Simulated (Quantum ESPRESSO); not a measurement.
## Bands by layer and vacuum level of the (001) face of SrAlSi (slab Sr3Al4Si4)

Wanted: the bands by layer, the work function or ionisation potential, and valence spectra of the (001) face of SrAlSi (slab Sr3Al4Si4).

Program: Quantum ESPRESSO 7.5. Level of theory: DFT, PBEsol, plane waves, ultrasoft GBRV pseudopotentials, scalar-relativistic. Results are calculated unless marked as measured.

Report form: the programs' logs are mostly left out.

## 1. The structure

The structure is hexagonal, space group P-6m2 (No. 187). The conventional cell has a = 4.250 Å, b = 4.250 Å, c = 4.779 Å, α = 90.00°, β = 90.00°, γ = 120.00°. Nearest to Sr lie 6 Si at 3.43 Å and 6 Al at 3.43 Å. Si has 3 Al at 2.45 Å and 6 Sr at 3.43 Å nearest. Nearest to Al lie 3 Si at 2.45 Å and 6 Sr at 3.43 Å. Farther neighbours are not listed.

## 2. The crystal that the slab is cut from

The crystal itself, as given and without relaxation, is the reference for what the surface changes.

Input file scf.in:

```
&control
  calculation = 'scf'
  prefix = 'pes'
  outdir = './tmp'
  pseudo_dir = './pp'
  tprnfor = .true.
  tstress = .true.
/
&system
  ibrav = 0
  nat = 3
  ntyp = 3
  ecutwfc = 40.0
  ecutrho = 200.0
  occupations = 'smearing'
  nbnd = 13
  smearing = 'fd'
  degauss = 0.00367
/
&electrons
  conv_thr = 3e-09
  mixing_beta = 0.5
  electron_maxstep = 120
/
ATOMIC_SPECIES
Sr 87.6200 sr_pbesol_v1.uspp.F.UPF
Si 28.0850 si_pbesol_v1.uspp.F.UPF
Al 26.9815 al_pbesol_v1.uspp.F.UPF
CELL_PARAMETERS angstrom
 4.249780218 0.000000000 0.000000000
 -2.124890109 3.680417629 0.000000000
 0.000000000 0.000000000 4.779496090
ATOMIC_POSITIONS crystal
Sr 0.000000000 0.000000000 0.000000000
Si 0.333333333 0.666666667 0.500000000
Al 0.666666667 0.333333333 0.500000000
K_POINTS automatic
6 6 6 0 0 0
```

Started as:

```
$ OMP_NUM_THREADS=1 mpirun -n 8 pw.x -nk 8 -in scf.in > scf.out
```

Elapsed: 3.3 s, on 8 MPI ranks of Arm Neoverse V2, shared host; 26 s of CPU time.

This step gave:

```
free energy  : -1175.2000 eV
Fermi energy : 7.160 eV
pressure     : -1.454 GPa
```

The run ends at a pressure of -1.45 GPa.

## 3. Relaxation

System of this step: Sr3Al4Si4. The cell holds 11 atoms: 4 Al, 4 Si and 3 Sr. Its edges and angles: a = 4.250 Å, b = 4.250 Å, c = 28.338 Å, α = 90.0°, β = 90.0°, γ = 120.0°. It derives from SrAlSi. How the cell was made: not stoichiometric; both faces alike. Regions: L1, 2 atoms (1 Al and 1 Si); L2, 1 atom (1 Sr); L3, 2 atoms (1 Si and 1 Al); mid, 1 atom (1 Sr); rest, 5 atoms (2 Al, 2 Si and 1 Sr). Vacuum lies along c.

Levels and vacuum steps follow bond lengths, so the atoms are relaxed first. 5 atoms are held to stand for the bulk.

Input file relax.in:

```
&control
  calculation = 'relax'
  prefix = 'pes'
  outdir = './tmp'
  pseudo_dir = './pp'
  tprnfor = .true.
  nstep = 45
  forc_conv_thr = 0.00117
/
&system
  ibrav = 0
  nat = 11
  ntyp = 3
  ecutwfc = 40.0
  ecutrho = 200.0
  occupations = 'smearing'
  nbnd = 39
  smearing = 'fd'
  degauss = 0.00367
/
&electrons
  conv_thr = 1.1e-08
  mixing_beta = 0.3
  electron_maxstep = 120
  mixing_mode = 'local-TF'
/
&ions
/
ATOMIC_SPECIES
Al 26.9815 al_pbesol_v1.uspp.F.UPF
Si 28.0850 si_pbesol_v1.uspp.F.UPF
Sr 87.6200 sr_pbesol_v1.uspp.F.UPF
CELL_PARAMETERS angstrom
 4.249780218 0.000000000 0.000000000
 -2.124890109 3.680417629 0.000000000
 0.000000000 0.000000000 28.338488270
ATOMIC_POSITIONS crystal
Al 0.333333333 0.666666667 0.752986118
Si 0.666666667 0.333333333 0.752986118
Sr 0.000000000 0.000000000 0.668657412
Al 0.333333333 0.666666667 0.584328706 0 0 0
Si 0.666666667 0.333333333 0.584328706 0 0 0
Sr 0.000000000 0.000000000 0.500000000 0 0 0
Al 0.333333333 0.666666667 0.415671294 0 0 0
Si 0.666666667 0.333333333 0.415671294 0 0 0
Sr 0.000000000 0.000000000 0.331342588
Al 0.333333333 0.666666667 0.247013882
Si 0.666666667 0.333333333 0.247013882
K_POINTS automatic
12 12 1 0 0 0
```

Started as:

```
$ OMP_NUM_THREADS=1 mpirun -n 8 pw.x -nk 8 -in relax.in > relax.out
```

Elapsed: 9.3 min, on 8 MPI ranks.

Step by step:

```csv
step,energy less that of the first step (eV),largest force (eV/Å)
1,0.0000,0.4663
2,-0.0142,0.4458
3,-0.0290,0.4228
4,-0.0492,0.3877
5,-0.0757,0.3325
6,-0.1065,0.2424
7,-0.1314,0.1100
8,-0.1347,0.1532
9,-0.1359,0.1407
10,-0.1372,0.1214
11,-0.1386,0.0920
12,-0.1400,0.0633
13,-0.1404,0.0699
```

The atoms that moved most (Å):

```csv
atom,dx,dy,dz,length
Si2,0.000,0.000,-0.183,0.183
Si11,0.000,0.000,0.183,0.183
Al10,0.000,0.000,-0.116,0.116
Al1,0.000,0.000,0.116,0.116
Sr3,0.000,0.000,0.049,0.049
Sr9,0.000,0.000,-0.049,0.049
```

Numbers from this step:

| Item | Value |
| --- | --- |
| free energy | -3744.6940 eV |
| Fermi energy | 2.267 eV |

The relaxation ends 13 meV an atom lower, with a reported largest force of 0.070 eV/Å.

## 4. Self-consistent run

The self-consistent run comes first.

Input file scf.in:

```
&control
  calculation = 'scf'
  prefix = 'pes'
  outdir = './tmp'
  pseudo_dir = './pp'
  tprnfor = .true.
/
&system
  ibrav = 0
  nat = 11
  ntyp = 3
  ecutwfc = 40.0
  ecutrho = 200.0
  occupations = 'smearing'
  nbnd = 39
  smearing = 'fd'
  degauss = 0.00367
/
&electrons
  conv_thr = 1.1e-08
  mixing_beta = 0.3
  electron_maxstep = 120
  mixing_mode = 'local-TF'
/
ATOMIC_SPECIES
Al 26.9815 al_pbesol_v1.uspp.F.UPF
Si 28.0850 si_pbesol_v1.uspp.F.UPF
Sr 87.6200 sr_pbesol_v1.uspp.F.UPF
CELL_PARAMETERS angstrom
 4.249780360 0.000000000 0.000000000
 -2.124890180 3.680416030 0.000000000
 0.000000000 0.000000000 28.338487360
ATOMIC_POSITIONS crystal
Al 0.333333330 0.666666670 0.757076330
Si 0.666666670 0.333333330 0.746528960
Sr 0.000000000 0.000000000 0.670403460
Al 0.333333330 0.666666670 0.584328710
Si 0.666666670 0.333333330 0.584328710
Sr 0.000000000 0.000000000 0.500000000
Al 0.333333330 0.666666670 0.415671290
Si 0.666666670 0.333333330 0.415671290
Sr 0.000000000 0.000000000 0.329596540
Al 0.333333330 0.666666670 0.242923670
Si 0.666666670 0.333333330 0.253471040
K_POINTS automatic
12 12 1 0 0 0
```

Started as:

```
$ OMP_NUM_THREADS=1 mpirun -n 8 pw.x -nk 8 -in scf.in > scf.out
```

Run time: 70 s. Hardware: 8 MPI ranks.

## 5. Planar potential and vacuum level

pp.x writes the bare plus Hartree potential and average.x takes its planar mean, whose flat part in the vacuum is the vacuum level.

Input file pp.in:

```
&inputpp
  prefix = 'pes'
  outdir = './tmp'
  filplot = 'v.dat'
  plot_num = 11
/
```

Input file average.in:

```
1
v.dat
1.0
400
3
3.779
```

Started as:

```
$ OMP_NUM_THREADS=1 pp.x -in pp.in > pp.out
$ OMP_NUM_THREADS=1 average.x < average.in > average.out
```

It took 2.7 s on 1 MPI rank.

Numbers from this step:

* work function, upper face: 4.601 eV
* work function, lower face: 4.601 eV

The planar mean, electrostatic potential oscillates, so the rows of the table below give means over windows of 2.41 Å about each position, cut where the curve ends. Its maxima inside the range that stand out by 2 % of the span (Å: eV): 8.2: -0.226, 10.6: 0.184, 13.0: -0.00846, 15.4: -0.00846, 17.8: 0.184, 20.1: -0.226. Its minima: 7.1: -11.5, 9.4: -14.0, 11.8: -12.8, 14.2: -14.1, 16.6: -12.8, 19.0: -14.0, 21.3: -11.5.

From the Fermi level. Table of planar mean, electrostatic potential by z; means over each step:

```csv
z (Å),"planar mean, electrostatic potential (eV)"
1.21,4.60
3.62,4.57
6.03,-1.56
8.44,-6.29
10.85,-5.48
13.26,-5.99
15.67,-5.74
18.08,-5.70
20.48,-5.72
22.90,2.06
25.30,4.60
27.72,4.60
```

## 6. Bands by layer

The bands are solved at chosen points on the fixed potential, and their plane-wave coefficients give each state's share by layer.

bands.in, as its differences from scf.in of step 4:

```diff
@@ -1,3 +1,3 @@
 &control
-  calculation = 'scf'
+  calculation = 'bands'
   prefix = 'pes'
@@ -5,3 +5,3 @@
   pseudo_dir = './pp'
-  tprnfor = .true.
+  verbosity = 'high'
 /
@@ -23,2 +23,3 @@
   mixing_mode = 'local-TF'
+  diago_full_acc = .true.
 /
@@ -44,3 +45,12 @@
 Si 0.666666670 0.333333330 0.253471040
-K_POINTS automatic
-12 12 1 0 0 0
+K_POINTS crystal
+38
+ 0.33333333 0.33333333 0.00000000 1
+ 0.31250000 0.31250000 0.00000000 1
+ 0.29166667 0.29166667 0.00000000 1
+ 0.27083333 0.27083333 0.00000000 1
+ 0.25000000 0.25000000 0.00000000 1
+ 0.22916667 0.22916667 0.00000000 1
+ ! [... 30 more points ...]
+ 0.37500000 0.25000000 0.00000000 1
+ 0.35416667 0.29166667 0.00000000 1
```

Started as:

```
$ OMP_NUM_THREADS=1 mpirun -n 8 pw.x -nk 8 -in bands.in > bands.out
```

Elapsed: 60 s, on 8 MPI ranks; 8 min of CPU time.

A(k,E), total over k along the path and E. Zero: Fermi level.

Ten even steps from '0' (0.0 eV⁻¹) to '9' (8.3 eV⁻¹), each cell a mean:
```
431122665684237863442000013334
001224557778898755633221132100
000233124668785344355545552000
234212442112332222012222322222
210012221222222223420222112222
111222000000000001244322332211
777410000046975300002444444567
211243213434444244324454432212
442101464798778854665556433344
002334336652114545434343541000
000353554421222342235544323000
444214455310001254320000141344
001331344001221025300000003200
233103130222222212330000000332
210143300000000000213000000012
013323000000000000032420000000
431320000000000000003224444434
444100000000000000000232234444
000000000000000000000002110000
000000000000000000000000000000
444200000000000000000023444444
441232000000000000004421101344
```
Columns: k along the path (Å⁻¹) from 0 to 2.33; rows upwards: E (eV) from -7.7 to 2.55.

A(k,E), top over k along the path and E. Zero: Fermi level.

Ten even steps from '0' (0.0 eV⁻¹) to '9' (3.6 eV⁻¹), each cell a mean:
```
110111334553124442331000003111
000113333445654444422221131000
000222012223332122244544531000
234211221000110011001122212222
210011000111111101210000011222
111110000000000000012221221111
555300000047985300000123444555
000243114423013244324443221100
111001463352113423675555311111
000124312521011431001111430000
000342124111211132111000024000
444200153110001124200000000444
000000311001110002300000000000
000003100000000000130000000000
000152000000000000004000000000
013300000000000000001420000000
441000000000000000000024444444
000000000000000000000000000000
000000000000000000000000000000
000000000000000000000000000001
455200000000000000000024545444
000242000000000000004421000000
```
Columns: k along the path (Å⁻¹) from 0 to 2.33; rows upwards: E (eV) from -7.7 to 2.55.

A(k,E), middle over k along the path and E. Zero: Fermi level.

Ten even steps from '0' (0.00 eV⁻¹) to '9' (1.75 eV⁻¹), each cell a mean:
```
863113654474337862233000002467
001323456766458633521111012200
000133126989996453322111232000
011112564112542333122111222100
000023443433333345420232212100
012345100000000001473211221210
766530000000000000006643322357
431111100002321000011245554544
875200122568777642210124556788
014641025342113324434576543100
000133541321111311348744300000
000016524310001252340000141000
001330166101111037200000003100
233100031454445522200000000322
210001400000000000210000000012
000023000000000000031000000000
000430000000000000003200000000
444100000000000000000242234444
000000000000000000000002210000
000000000000000000000000000000
000000000000000000000000000000
441000000000000000000000001344
```
Columns: k along the path (Å⁻¹) from 0 to 2.33; rows upwards: E (eV) from -7.7 to 2.55.

Peaks of A(k,E) at the labelled points: for each region the eleven nearest the zero at most, each over 6 % of that point's highest, and the highest may be left out; weight and spread sum the levels within three half widths or 0.3 eV, so near peaks share levels. Peaks of the spectral function, the first 40 of 91 rows:

```csv
point,weight on,E (eV),A (1/eV),weight near the peak,rms spread of levels (eV)
K,total,-2.96,11.7,2,0.015
K,total,-1.48,6.549,2,0.133
K,total,-1.22,6.718,2,0.133
K,total,-0.72,6.768,1,0
K,total,-0.36,9.488,3,0.051
K,total,-0.28,12.25,3,0.051
K,total,0.7,8.498,2,0.037
K,total,0.74,8.567,2,0.037
K,total,2.48,10.07,2,0.026
K,top,-2.96,5.464,0.938,0.015
K,top,-1.48,0.841,0.288,0.131
K,top,-1.22,1.108,0.288,0.131
K,top,-0.72,0.989,0.136,0
K,top,-0.28,5.298,1.128,0.043
K,top,0.7,3.938,0.929,0.037
K,top,0.74,3.954,0.929,0.037
K,top,2.48,1.973,0.383,0.026
K,middle,-3.76,1.023,0.159,0
K,middle,-1.48,2.972,0.824,0.132
K,middle,-1.22,2.452,0.824,0.132
K,middle,-0.72,3.305,0.506,0
K,middle,-0.38,2.412,0.433,0.041
K,middle,0.7,0.374,0.085,0.037
K,middle,0.74,0.385,0.085,0.037
K,middle,2.46,3.865,0.755,0.026
Γ,total,-2.16,6.487,1,0
Γ,total,-1.58,6.721,1,0
Γ,total,-1.22,13.8,4,0.083
Γ,total,-1.06,13.98,4,0.083
Γ,total,-0.4,25.48,4,0.004
Γ,total,0.36,6.645,1,0
Γ,total,1.04,8.172,2,0.048
Γ,total,1.12,8.373,2,0.048
Γ,total,1.46,14.7,3,0.041
Γ,total,1.88,16.69,4,0.058
Γ,total,2.54,6.522,1,0
Γ,top,-2.16,2.559,0.399,0
Γ,top,-1.58,2.019,0.314,0
Γ,top,-1.06,0.749,0.168,0.082
Γ,top,-0.4,12.26,1.936,0.004
```

States with weight above 0.08 nearest the zero at K of the zone, within the window kept, -8.0 to 2.6 eV (levels that the program groups as degenerate share a row):

```csv
E (eV),"weight, total","weight, top","weight, middle"
-1.49,1.00,0.12,0.46
-1.22,1.00,0.16,0.36
-0.72,1.00,0.14,0.51
-0.37,1.00,0.20,0.36
-0.29,1.00,0.47,0.03
-0.25,1.00,0.46,0.04
0.68,1.00,0.47,0.04
0.76,1.00,0.46,0.04
2.45,1.00,0.16,0.43
2.50,1.00,0.23,0.33
```

States with weight above 0.08 nearest the zero at Γ of the zone, within the window kept, -8.0 to 2.6 eV (levels that the program groups as degenerate share a row):

```csv
E (eV),"weight, total","weight, top","weight, middle"
-1.57,1.00,0.31,0.19
-1.23,2.00,0.07,0.48
-1.06,2.00,0.10,0.34
-0.40,2.00,0.98,0.02
-0.39,2.00,0.96,0.02
0.36,1.00,0.25,0.32
1.03,1.00,0.08,0.35
1.12,1.00,0.17,0.20
1.45,2.00,0.16,0.66
1.54,1.00,0.32,0.13
```

States with weight above 0.08 nearest the zero at M of the zone, within the window kept, -8.0 to 2.6 eV (levels that the program groups as degenerate share a row):

```csv
E (eV),"weight, total","weight, top","weight, middle"
-1.50,1.00,0.49,0.01
-1.01,1.00,0.21,0.41
-0.74,1.00,0.45,0.05
-0.64,1.00,0.32,0.21
-0.33,1.00,0.25,0.18
-0.20,1.00,0.39,0.07
0.42,1.00,0.12,0.27
0.91,1.00,0.34,0.14
1.30,1.00,0.37,0.07
1.35,1.00,0.47,0.04
```

## 7. Constant-energy maps: self-consistent run

Analysers record intensity over the zone at fixed energy, so the same weights are taken on a square grid of wave vectors.

scf.in is that of step 4.

Started as:

```
$ OMP_NUM_THREADS=1 mpirun -n 8 pw.x -nk 8 -in scf.in > scf.out
```

Run time: 70 s. Hardware: 8 MPI ranks; 9.3 min of CPU time.

## 8. Constant-energy maps

bands.in, as its differences from that of step 6:

```diff
@@ -46,11 +46,11 @@
 K_POINTS crystal
-38
- 0.33333333 0.33333333 0.00000000 1
- 0.31250000 0.31250000 0.00000000 1
- 0.29166667 0.29166667 0.00000000 1
- 0.27083333 0.27083333 0.00000000 1
- 0.25000000 0.25000000 0.00000000 1
- 0.22916667 0.22916667 0.00000000 1
- ! [... 30 more points ...]
- 0.37500000 0.25000000 0.00000000 1
- 0.35416667 0.29166667 0.00000000 1
+121
+ 0.28439680 -0.26192870 0.00000000 1
+ 0.35595710 -0.29770880 0.00000000 1
+ 0.42751740 -0.33348900 0.00000000 1
+ 0.49907770 -0.36926910 0.00000000 1
+ -0.42936190 -0.40504930 0.00000000 1
+ -0.35780160 -0.44082950 0.00000000 1
+ ! [... 113 more points ...]
+ -0.07156030 0.03578020 0.00000000 1
+ 0.00000000 0.00000000 0.00000000 1
```

Started as:

```
$ OMP_NUM_THREADS=1 mpirun -n 8 pw.x -nk 8 -in bands.in > bands.out
```

Run time: 3.2 min. Hardware: 8 MPI ranks.

A(k, E = +0.00 eV), top over kx and ky. Zero: Fermi level; centre [0, 0, 0]; axes [1, 0, 0], [0, 1, 0].

Ten even steps from '0' (0.05 eV⁻¹) to '9' (1.81 eV⁻¹):
```
021722421262124227120
000411125828521114000
001311112515211113100
000511127939721115000
112622510252015226211
156337021111120733651
143135100000001531341
073465100000001564370
522611000000000116225
111500000000000005111
111410000010000014111
111500000000000005111
522611000000000116225
073465100000001564370
143135100000001531341
156337021111120733651
112622510252015226211
000511127939721115000
001311112515211113100
000411125828521114000
021722421262124227120
```
Columns: kx (Å⁻¹) from -1.06 to 1.06; rows upwards: ky (Å⁻¹) from -1.06 to 1.06.

A(k, E = -0.50 eV), top over kx and ky. Zero: Fermi level; centre [0, 0, 0]; axes [1, 0, 0], [0, 1, 0].

Values in eV⁻¹, 12 rows by 16 columns, each cell a mean:
```
0.10 0.16 0.98 2.46 2.10 1.85 0.95 0.51 0.51 0.95 1.85 2.10 2.46 0.98 0.16 0.10
0.08 0.12 0.80 2.12 1.08 2.22 2.01 1.04 1.04 2.01 2.22 1.08 2.12 0.80 0.12 0.08
0.11 0.22 1.01 2.36 1.94 1.33 0.62 0.37 0.37 0.62 1.33 1.94 2.36 1.01 0.22 0.11
0.17 0.51 0.87 1.06 0.53 0.13 0.08 0.10 0.10 0.08 0.13 0.53 1.06 0.87 0.51 0.17
1.26 2.07 1.50 0.51 0.14 0.11 0.16 0.37 0.37 0.16 0.11 0.14 0.51 1.50 2.07 1.26
1.45 1.88 1.57 0.22 0.09 0.13 0.88 3.08 3.08 0.88 0.13 0.09 0.22 1.57 1.88 1.45
1.45 1.88 1.57 0.22 0.09 0.13 0.88 3.08 3.08 0.88 0.13 0.09 0.22 1.57 1.88 1.45
1.26 2.07 1.50 0.51 0.14 0.11 0.16 0.37 0.37 0.16 0.11 0.14 0.51 1.50 2.07 1.26
0.17 0.51 0.87 1.06 0.53 0.13 0.08 0.10 0.10 0.08 0.13 0.53 1.06 0.87 0.51 0.17
0.11 0.22 1.01 2.36 1.94 1.33 0.62 0.37 0.37 0.62 1.33 1.94 2.36 1.01 0.22 0.11
0.08 0.12 0.80 2.12 1.08 2.22 2.01 1.04 1.04 2.01 2.22 1.08 2.12 0.80 0.12 0.08
0.10 0.16 0.98 2.46 2.10 1.85 0.95 0.51 0.51 0.95 1.85 2.10 2.46 0.98 0.16 0.10
```
Columns: kx (Å⁻¹) from -1.06 to 1.06; rows upwards: ky (Å⁻¹) from -1.06 to 1.06.

Levels are drawn here with a half width of 0.08 eV, so heights of A(k,E) don't compare between steps with other widths.

In the map at +0.00 eV the intensity peaks 0.75 Å⁻¹ from the map's centre (the map runs past the first zone), and 30 % of the points pass 30 % of that peak; the grid step of 0.11 Å⁻¹ is coarse against sharp contours.

## 9. Summary of results

```json
{
 "work function": "4.60 eV",
 "states held at the top": "-0.25 eV at K (46 % on each face); -0.29 eV at K (47 % on each face); -0.39 eV at Γ (48 % on each face); -0.40 eV at Γ (49 % on each face)"
}
```

What this shows: The Fermi level of the (001) face of SrAlSi (slab Sr3Al4Si4) lies 4.60 eV below the vacuum. 13 levels of weight over 0.3 between −3.0 and 2.6 eV at the labelled points keep to the outer layers (over 36 % in the top region, under 6 % in the middle), as surface states do (in so thin a slab a quantum-well level with a node in the middle can look the same); of these the nearest to the zero is at -0.25 eV (K). The structure comes from a computed Materials Project entry, not from a measurement. Small or evenly spaced maxima in the DOS and spectra can be ripples of the k-mesh or the slab's few quantum-well levels.

[Logs are printed without paths, hosts, clocks, repeated set-up lines and the standing remarks that a program may print on its own settings, such as how far it seeks lower states.]

[Hosts, paths, dates, database ids (printed as entryN), source tags and the programs' standing remarks are cut or masked in the printed files.]

[Maps of the electrostatic potential energy from the unnamed code leave out the sawtooth potential of an applied field or a dipole correction, so their vacuum need not be flat; work functions include it.]
